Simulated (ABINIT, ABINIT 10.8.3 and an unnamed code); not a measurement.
# KH2N (P2_1/m): one GW calculation in two programs

At matched settings, how closely do two programs agree for KH2N (P2_1/m)?

Main program and level: ABINIT 10.8.3 and the unnamed code; LDA and many-body steps on it, plane waves.

## (1) The starting structure

The structure is monoclinic, space group P2_1/m (No. 11). Conventional cell: a = 4.586 Å, b = 3.904 Å, c = 6.223 Å, α = 90.00°, β = 95.80°, γ = 90.00°. K has 6 H at 2.75 to 2.80 Å and 6 N at 2.99 to 3.26 Å nearest. H has 1 N at 1.04 Å and 3 H at 1.64 to 2.34 Å and 3 K at 2.75 to 2.80 Å nearest. N has 6 H at 1.04 to 3.15 Å and 6 K at 2.99 to 3.26 Å nearest. Farther neighbours and most contacts between anions are not listed.

The cell and positions come from the Crystallography Open Database and are kept as given unless a step says otherwise.

## (2) Empty states on the mesh, 4×4×2 mesh, 293 bands

This step: ABINIT 10.8.3; DFT, LDA, plane waves, norm-conserving pseudopotentials.

The sums over transitions need many empty states on a uniform mesh; this step solves for them.

Input file run.abi:

```
acell 3*1.0 Angstrom
rprim 
  4.586000000000 -0.000000000000 -0.000000000000
  -0.000000000000 3.904000000000 0.000000000000
  -0.628873337400 0.000000000000 6.191142651000
ntypat 3
znucl 19 1 7
natom 8
typat 1 1 2 2 2 2 3 3
xred 
  0.228000000000 0.250000000000 0.295000000000
  0.772000000000 0.750000000000 0.705000000000
  0.290000000000 0.040000000000 0.880000000000
  0.710000000000 0.540000000000 0.120000000000
  0.710000000000 0.960000000000 0.120000000000
  0.290000000000 0.460000000000 0.880000000000
  0.289000000000 0.250000000000 0.778000000000
  0.711000000000 0.750000000000 0.222000000000
pp_dirpath "pseudos"
pseudos "K.upf, H.upf, N.upf"
ecut 36
ngkpt 4 4 2
nshiftk 1
shiftk 0 0 0
kptopt 1
chksymbreak 0
iscf -2
irdden 1
istwfk *1
nband 293
nbdbuf 26
tolwfr 1e-09
nstep 60
prtvol 0
indata_prefix "in"
outdata_prefix "out"
tmpdata_prefix "tmp"
```

Command:

```sh
$ OMP_NUM_THREADS=1 mpirun -n 4 abinit run.abi > log
```

Numbers of over 12 decimals in the logs are rounded to 6 here.

What it wrote:

```text
.Version 10.8.3 of ABINIT. v10.8.2 released Aug 2026.

 Symmetries : space group P2_1/m (# 11); Bravais mP (primitive monocl.)
[... echo of the input left out ...]
== DATASET  1 ==================================================================
-   mpi_nproc: 4, omp_nthreads: 1 (-1 if OMP is not activated)

--- !DatasetInfo
iteration_state: {dtset: 1, }
dimensions: {natom: 8, nkpt: 18, mband: 293, nsppol: 1, nspinor: 1, nspden: 1, mpw: 7764, }
cutoff_energies: {ecut:  36.0, pawecutdg:  -1.0, }
[...]
3.57769    3.58257    3.59403    3.59477    3.60080    3.62997    3.63683    3.63934
   3.64525    3.64867    3.65065    3.65897    3.66591    3.66799    3.67405    3.68906
   3.71061    3.71310    3.71586    3.72677    3.73516
 prteigrs : prtvol=0 or 1, do not print more k-points.

== END DATASET(S) ==============================================================
================================================================================

 -outvars: echo values of variables after computation  --------
            nband         293
             nkpt          18
          spgroup          11
 [... the other variables as echoed above ...]

 Calculation completed.
```

Run time: 8.4 min. Hardware: 4 MPI ranks of Arm Neoverse V2, shared host; peak memory 0.92 GiB.

Numbers from this step:

```yaml
gap: 1.719 eV
k_of_the_valence_top: 0, 0, 0
k_of_the_conduction_bottom: 0, 0, 0
least_direct_gap: 1.719 eV
k_points_computed: 18
lowest_point_of_the_top_converged_band_above_the_valence_top: 92.5163 eV
```

On this mesh the gap is 1.719 eV.

The density comes from a self-consistent run that is not shown.

## (3) Screening, 4×4×2 mesh, 118 bands, screening to 141.5 eV

The RPA dielectric matrix is built and inverted for each q.

This step: RPA screening on LDA, plane waves, norm-conserving pseudopotentials.

run.abi, as its differences from that of step 2:

```diff
@@ -26,10 +26,11 @@
 chksymbreak 0
-iscf -2
-irdden 1
 istwfk *1
-nband 293
-nbdbuf 26
-tolwfr 1e-09
-nstep 60
-prtvol 0
+occopt 1
+irdwfk 1
+optdriver 3
+nband 118
+ecuteps 5.2
+inclvkb 2
+awtr 1
+symchi 1
 indata_prefix "in"
```

What it wrote:

```text
.Version 10.8.3 of ABINIT. v10.8.2 released Aug 2026.

 Symmetries : space group P2_1/m (# 11); Bravais mP (primitive monocl.)
[... echo of the input left out ...]
== DATASET  1 ==================================================================
-   mpi_nproc: 4, omp_nthreads: 1 (-1 if OMP is not activated)

--- !DatasetInfo
iteration_state: {dtset: 1, }
dimensions: {natom: 8, nkpt: 18, mband: 118, nsppol: 1, nspinor: 1, nspden: 1, mpw: 7764, }
cutoff_energies: {ecut:  36.0, pawecutdg:  -1.0, }
electrons: {nelect:   3.20000000E+01, charge:   0.00000000E+00, occopt:   1.00000000E+00, tsmear:   1.00000000E-02, }

 SCREENING: Calculation of the susceptibility and dielectric matrices

 Based on a program developped by R.W. Godby, V. Olevano, G. Onida, and L. Reining.
 Incorporated in ABINIT by V. Olevano, G.-M. Rignanese, and M. Torrent.
.Using double precision arithmetic ; gwpc =  8

[... cell and pseudopotentials left out ...]
--------------------------------------------------------------------------------

 ==== K-mesh for the wavefunctions ====
 Number of points in the irreducible wedge :    18
[... list of points left out ...]
 Together with  4 symmetry operations and time-reversal symmetry
 yields    32 points in the full Brillouin Zone.

 ==== Q-mesh for the screening function ====
 Number of points in the irreducible wedge :    18
[... list of points left out ...]
 Together with  4 symmetry operations and time-reversal symmetry
 yields    32 points in the full Brillouin Zone.

 setmesh: FFT mesh size selected  =    36x   30x   45
          total number of points  =        48600

 vcoul_init : cutoff-mode = AUXILIARY_FUNCTION
 q-points for optical limit:   1
     1)      0.000010    0.000020    0.000030

- screening: taking advantage of time-reversal symmetry
- Maximum band index for partially occupied states nbvw = 16
- Remaining bands to be divided among processors   nbcw = 102
- Number of bands treated by each node ~25

 Number of electrons calculated from density =   32.0000; Expected =   32.0000
 average of density, n =  0.042780
 r_s =    1.7737
 omega_plasma =   19.9515 [eV]

 calculating chi0 at frequencies [eV] :
  1    0.000000E+00    0.000000E+00
  2    0.000000E+00    1.995147E+01

--------------------------------------------------------------------------------
  q-point number  1        q = ( 0.000000, 0.000000, 0.000000) [r.l.u.]
--------------------------------------------------------------------------------
[... chi0 elements left out ...]
 For q-point:  0.000010 0.000020 0.000030
  dielectric constant =   2.6101
  dielectric constant without local fields =   3.0019

  Average fulfillment of the sum rule on Im[epsilon] for q-point    1 :     62.11  [%]
[... wings left out ...]
  q-point number  2        q = ( 0.250000, 0.000000, 0.000000) [r.l.u.]
--------------------------------------------------------------------------------
[... chi0 elements left out ...]
  Average fulfillment of the sum rule on Im[epsilon] for q-point    2 :     72.00  [%]

 [... 16 further q-points ...]
```

Run time: 3.8 min. Hardware: 4 MPI ranks; peak memory 3 GiB.

This step gave:

* ε∞ with local fields, on this mesh, along the program's q direction: 2.610
* the same without local fields: 3.002
* plasma frequency: 19.95 eV
* plane waves in the screening matrix: 425

Local fields lower ε∞ by 13 %. On a Γ-centred mesh this coarse the value itself is usually too large, while a short band sum pulls it down.

## (4) ABINIT, norm-conserving, Godby-Needs plasmon pole

The self-energy is evaluated for the states that the input lists, and the levels follow from it, in one-shot runs by the linearised quasiparticle equation.

This step: G0W0 on LDA, plane waves, norm-conserving pseudopotentials.

run.abi, as its differences from that of step 3:

```diff
@@ -29,8 +29,15 @@
 irdwfk 1
-optdriver 3
+optdriver 4
 nband 118
+gwcalctyp 0
+ecutsigx 36
+symsigma 1
+nkptgw 1
+kptgw 
+  0.0000000000 0.0000000000 0.0000000000
+bdgw 
+  15 18
 ecuteps 5.2
-inclvkb 2
-awtr 1
-symchi 1
+irdscr 1
+ppmodel 1
 indata_prefix "in"
```

What it wrote:

```text
.Version 10.8.3 of ABINIT. v10.8.2 released Aug 2026.

 Symmetries : space group P2_1/m (# 11); Bravais mP (primitive monocl.)
[... echo of the input left out ...]
== DATASET  1 ==================================================================
-   mpi_nproc: 4, omp_nthreads: 1 (-1 if OMP is not activated)

--- !DatasetInfo
iteration_state: {dtset: 1, }
dimensions: {natom: 8, nkpt: 18, mband: 118, nsppol: 1, nspinor: 1, nspden: 1, mpw: 7764, }
cutoff_energies: {ecut:  36.0, pawecutdg:  -1.0, }
electrons: {nelect:   3.20000000E+01, charge:   0.00000000E+00, occopt:   1.00000000E+00, tsmear:   1.00000000E-02, }

 SIGMA: Calculation of the GW corrections

 Based on a program developped by R.W. Godby, V. Olevano, G. Onida, and L. Reining.
 Incorporated in ABINIT by V. Olevano, G.-M. Rignanese, and M. Torrent.
.Using double precision arithmetic ; gwpc =  8

[... cell and pseudopotentials left out ...]
--------------------------------------------------------------------------------

 ==== K-mesh for the wavefunctions ====
 Number of points in the irreducible wedge :    18
[... list of points left out ...]
 Together with  4 symmetry operations and time-reversal symmetry
 yields    32 points in the full Brillouin Zone.

 ==== Q-mesh for screening function ====
 Number of points in the irreducible wedge :    18
[... list of points left out ...]
 Together with  4 symmetry operations and time-reversal symmetry
 yields    32 points in the full Brillouin Zone.

 vcoul_init : cutoff-mode = AUXILIARY_FUNCTION
 q-points for optical limit:   1
     1)      0.000010    0.000020    0.000030
 setmesh: FFT mesh size selected  =    48x   40x   64
          total number of points  =       122880

 Number of electrons calculated from density =   32.0000; Expected =   32.0000
 average of density, n =  0.042780
 r_s =    1.7737
 omega_plasma =   19.9515 [eV]

 === KS Band Gaps ===
  >>>> For spin  1
   Minimum direct gap =   1.7196 [eV], located at k-point      :   0.0000  0.0000  0.0000
   Fundamental gap    =   1.7196 [eV], Top of valence bands at :   0.0000  0.0000  0.0000
                                       Bottom of conduction at :   0.0000  0.0000  0.0000
 SIGMA fundamental parameters:
 PLASMON POLE MODEL  1
 number of plane-waves for SigmaX                 7699
 number of plane-waves for SigmaC and W            425
 number of plane-waves for wavefunctions          7699
 number of bands                                   118
 number of independent spin polarizations            1
 number of spinorial components                      1
 number of k-points in IBZ                          18
 number of q-points in IBZ                          18
 number of symmetry operations                       4
 number of k-points in BZ                           32
 number of q-points in BZ                           32
 number of frequencies for dSigma/dE                 9
 frequency step for dSigma/dE [eV]                0.25
 number of omega for Sigma on real axis              0
 max omega for Sigma on real axis  [eV]           0.00
 zcut for avoiding poles [eV]                     0.10

 EPSILON^-1 parameters (SCR file):
 dimension of the eps^-1 matrix on file            425
 dimension of the eps^-1 matrix used               425
 number of plane-waves for wavefunctions          7699
 number of bands                                   118
 number of q-points in IBZ                          18
 number of frequencies                               2
 number of real frequencies                          1
 number of imag frequencies                          1

 matrix elements of self-energy operator (all in [eV])

 Perturbative Calculation

--- !SelfEnergy_ee
iteration_state: {dtset: 1, }
kpoint     : [   0.000,    0.000,    0.000, ]
spin       : 1
KS_gap     :    1.720
QP_gap     :    3.787
Delta_QP_KS:    2.067
data: !SigmaeeData |
     Band     E0 <VxcDFT>   SigX SigC(E0)      Z dSigC/dE  Sig(E)    E-E0       E
       15   1.014 -14.797 -19.091   3.080   0.771  -0.298 -15.732  -0.935   0.079
       16   1.453 -15.443 -19.524   3.052   0.772  -0.295 -16.237  -0.794   0.659
       17   3.172  -8.924  -4.621  -2.801   0.848  -0.180  -7.651   1.273   4.445
       18   5.166  -8.627  -3.773  -2.983   0.852  -0.174  -7.033   1.594   6.759

== END DATASET(S) ==============================================================
================================================================================

 -outvars: echo values of variables after computation  --------
           etotal      0.0000000000E+00
            nband         118
             nkpt          18
          spgroup          11
 [... the other variables as echoed above ...]

 Calculation completed.
```

Run time: 19 s. Hardware: 4 MPI ranks; peak memory 2.9 GiB; 76 s of CPU time.

This step gave:

| Quantity | Value |
| --- | --- |
| G0W0 gap on the points computed | 3.786 eV |
| starting gap on the mesh | 1.719 eV |
| k of the valence top | 0, 0, 0 |
| k of the conduction bottom | 0, 0, 0 |
| Z at the valence top | 0.772 |
| Z at the conduction bottom | 0.848 |
| least direct G0W0 gap on the computed points | 3.786 eV |

The gap on the mesh goes from 1.72 eV to 3.79 eV, a correction of +2.07 eV.

## (5) Screening, 4×4×2 mesh, 118 bands, screening to 141.5 eV

This step: RPA screening on LDA, plane waves, norm-conserving pseudopotentials.

run.abi, as its differences from that of step 4:

```diff
@@ -29,15 +29,14 @@
 irdwfk 1
-optdriver 4
+optdriver 3
 nband 118
-gwcalctyp 0
-ecutsigx 36
-symsigma 1
-nkptgw 1
-kptgw 
-  0.0000000000 0.0000000000 0.0000000000
-bdgw 
-  15 18
 ecuteps 5.2
-irdscr 1
-ppmodel 1
+inclvkb 2
+awtr 1
+symchi 1
+gwcalctyp 2
+nfreqre 16
+freqremax 40 eV
+nfreqim 8
+spmeth 1
+nomegasf 120
 indata_prefix "in"
```

What it wrote:

```text
.Version 10.8.3 of ABINIT. v10.8.2 released Aug 2026.

 Symmetries : space group P2_1/m (# 11); Bravais mP (primitive monocl.)
[... echo of the input left out ...]
== DATASET  1 ==================================================================
-   mpi_nproc: 4, omp_nthreads: 1 (-1 if OMP is not activated)

--- !DatasetInfo
iteration_state: {dtset: 1, }
dimensions: {natom: 8, nkpt: 18, mband: 118, nsppol: 1, nspinor: 1, nspden: 1, mpw: 7764, }
cutoff_energies: {ecut:  36.0, pawecutdg:  -1.0, }
electrons: {nelect:   3.20000000E+01, charge:   0.00000000E+00, occopt:   1.00000000E+00, tsmear:   1.00000000E-02, }

 SCREENING: Calculation of the susceptibility and dielectric matrices

 Based on a program developped by R.W. Godby, V. Olevano, G. Onida, and L. Reining.
 Incorporated in ABINIT by V. Olevano, G.-M. Rignanese, and M. Torrent.
.Using double precision arithmetic ; gwpc =  8

[... cell and pseudopotentials left out ...]
--------------------------------------------------------------------------------

 ==== K-mesh for the wavefunctions ====
 Number of points in the irreducible wedge :    18
[... list of points left out ...]
 Together with  4 symmetry operations and time-reversal symmetry
 yields    32 points in the full Brillouin Zone.

 ==== Q-mesh for the screening function ====
 Number of points in the irreducible wedge :    18
[... list of points left out ...]
 Together with  4 symmetry operations and time-reversal symmetry
 yields    32 points in the full Brillouin Zone.

 setmesh: FFT mesh size selected  =    36x   30x   45
          total number of points  =        48600

 vcoul_init : cutoff-mode = AUXILIARY_FUNCTION
 q-points for optical limit:   1
     1)      0.000010    0.000020    0.000030

- screening: taking advantage of time-reversal symmetry
- Maximum band index for partially occupied states nbvw = 16
- Remaining bands to be divided among processors   nbcw = 102
- Number of bands treated by each node ~25

 Number of electrons calculated from density =   32.0000; Expected =   32.0000
 average of density, n =  0.042780
 r_s =    1.7737
 omega_plasma =   19.9515 [eV]

 calculating chi0 at frequencies [eV] :
  1    0.000000E+00    0.000000E+00
  2    2.666667E+00    0.000000E+00
  3    5.333333E+00    0.000000E+00
[...]
23    0.000000E+00    5.081293E+01
 24    0.000000E+00    7.154515E+01

--------------------------------------------------------------------------------
  q-point number  1        q = ( 0.000000, 0.000000, 0.000000) [r.l.u.]
--------------------------------------------------------------------------------
[... chi0 elements left out ...]
  [... further frequencies ...]

 No. of calculated frequencies >  15, stop printing
 For q-point:  0.000010 0.000020 0.000030
  dielectric constant =   2.6196
  dielectric constant without local fields =   3.0132

  Average fulfillment of the sum rule on Im[epsilon] for q-point    1 :     62.11  [%]
[... wings left out ...]
  q-point number  2        q = ( 0.250000, 0.000000, 0.000000) [r.l.u.]
--------------------------------------------------------------------------------
[... chi0 elements left out ...]
  [... further frequencies ...]

 No. of calculated frequencies >  15, stop printing
  Average fulfillment of the sum rule on Im[epsilon] for q-point    2 :     72.02  [%]

 [... 16 further q-points ...]
```

The job ended after 5.7 min (4 MPI ranks; peak memory 4 GiB).

This step gave:

```yaml
eps_infinity_with_local_fields_on_this_mesh_along_the_program_s_q_direction: 2.620
the_same_without_local_fields: 3.013
plasma_frequency: 19.95 eV
plane_waves_in_the_screening_matrix: 425
```

[end of part 1 of 2]

[Paths, hosts, dates, memory and timing lines, banners, echoed tables and standing remarks are left out of the program output.]

[Logs are printed without paths, hosts, clocks, repeated set-up lines and the standing remarks that a program may print on its own settings, such as how far it seeks lower states.]

[Runs of the session that timed out or met a known fault of the program may be left out.]

[Hosts, paths, dates, database ids (printed as entryN), source tags and the programs' standing remarks are cut or masked in the printed files.]

[G0W0 gaps are taken among the corrected bands and points alone; a level outside them can change the order at an edge.]

[Where the unnamed code stands beside ABINIT at settings called matched, ABINIT's density can come from a denser mesh and the files from another edition; pairs whose starting gaps differed by over 0.03 eV were left out, so agreement reads better than it is.]
